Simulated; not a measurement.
```cif
data_aln
_symmetry_space_group_name_H-M 'F-43m'
_symmetry_Int_Tables_number 216
_cell_length_a 4.3423
_cell_length_b 4.3423
_cell_length_c 4.3423
_cell_angle_alpha 90.000
_cell_angle_beta 90.000
_cell_angle_gamma 90.000
_cell_volume 81.87
loop_
_atom_site_label
_atom_site_type_symbol
_atom_site_symmetry_multiplicity
_atom_site_Wyckoff_symbol
_atom_site_fract_x
_atom_site_fract_y
_atom_site_fract_z
_atom_site_occupancy
Al1 Al 4 a 0.00000 0.00000 0.00000 1
N1 N 4 c 0.25000 0.25000 0.25000 1
_calc_subject 'AlN (F-43m): phonons and vibrational spectra'
_calc_method 'DFT LDA, scalar-relativistic, plane waves, PAW'
_calc_program 'unnamed code'
_calc_settings_of_one_run 'cutoff 420 eV, 8×8×8 k-mesh, 4×4×4 q-mesh, fixed occupations'
_calc_cost '4 runs, 62 s in all on 4 threads of Arm Neoverse N1, shared host (the runs of this entry)'
_calc_notes 'The program’s warnings: phonon interpolation lacks quadrupole term. The program warns that the interpolation holds no quadrupole term, so branches close to Γ can be off in this crystal. With the macroscopic field of the longitudinal modes the top of the zone-centre spectrum lies at 902 cm⁻¹, against 664 cm⁻¹ without it. Averaged over orientations, the strongest Raman line at 532 nm and 300 K is at 664 cm⁻¹, among the modes without the field; their longitudinal partners can be Raman active too. These are harmonic frequencies at zero temperature: anharmonic shifts, linewidths and thermal expansion are left out.'
_calc_space_group_after_relaxation_within_0p01_a 'F-43m'
_calc_volume_per_atom '10.2 Å³'
_calc_gap_on_the_k_mesh '3.25 eV'
_calc_highest_optical_mode_at_the_zone_centre_no_lo_to_term '664 cm⁻¹'
_calc_top_of_the_zone_centre_spectrum_with_the_field '902 cm⁻¹'
_calc_lowest_optical_zone_centre_mode '664 cm⁻¹'
_calc_mean_high_frequency_dielectric_constant '4.54'
_calc_mean_static_dielectric_constant '8.37'
_calc_largest_born_charge_third_of_the_trace '2.55 e'
_calc_lowest_mode_on_the_q_mesh_acoustic_modes_at_gamma_apart '164 cm⁻¹'
_calc_highest_frequency_on_the_path_or_at_a_solved_wavevector '902 cm⁻¹'
_calc_zero_point_energy_per_atom '98.0 meV'
_calc_heat_capacity_at_300_k '15.0 J/(mol atoms K)'
_calc_vibrational_entropy_at_300_k '10.2 J/(mol atoms K)'
_calc_debye_temperature_second_moment '1045 K'
_calc_imaginary_modes_on_the_4x4x4_q_mesh 'none'
```

[Logs are printed without paths, hosts, clocks, repeated set-up lines and the standing remarks that a program may print on its own settings, such as how far it seeks lower states.]

[Hosts, paths, dates, database ids (printed as entryN), source tags and the programs' standing remarks are cut or masked in the printed files.]
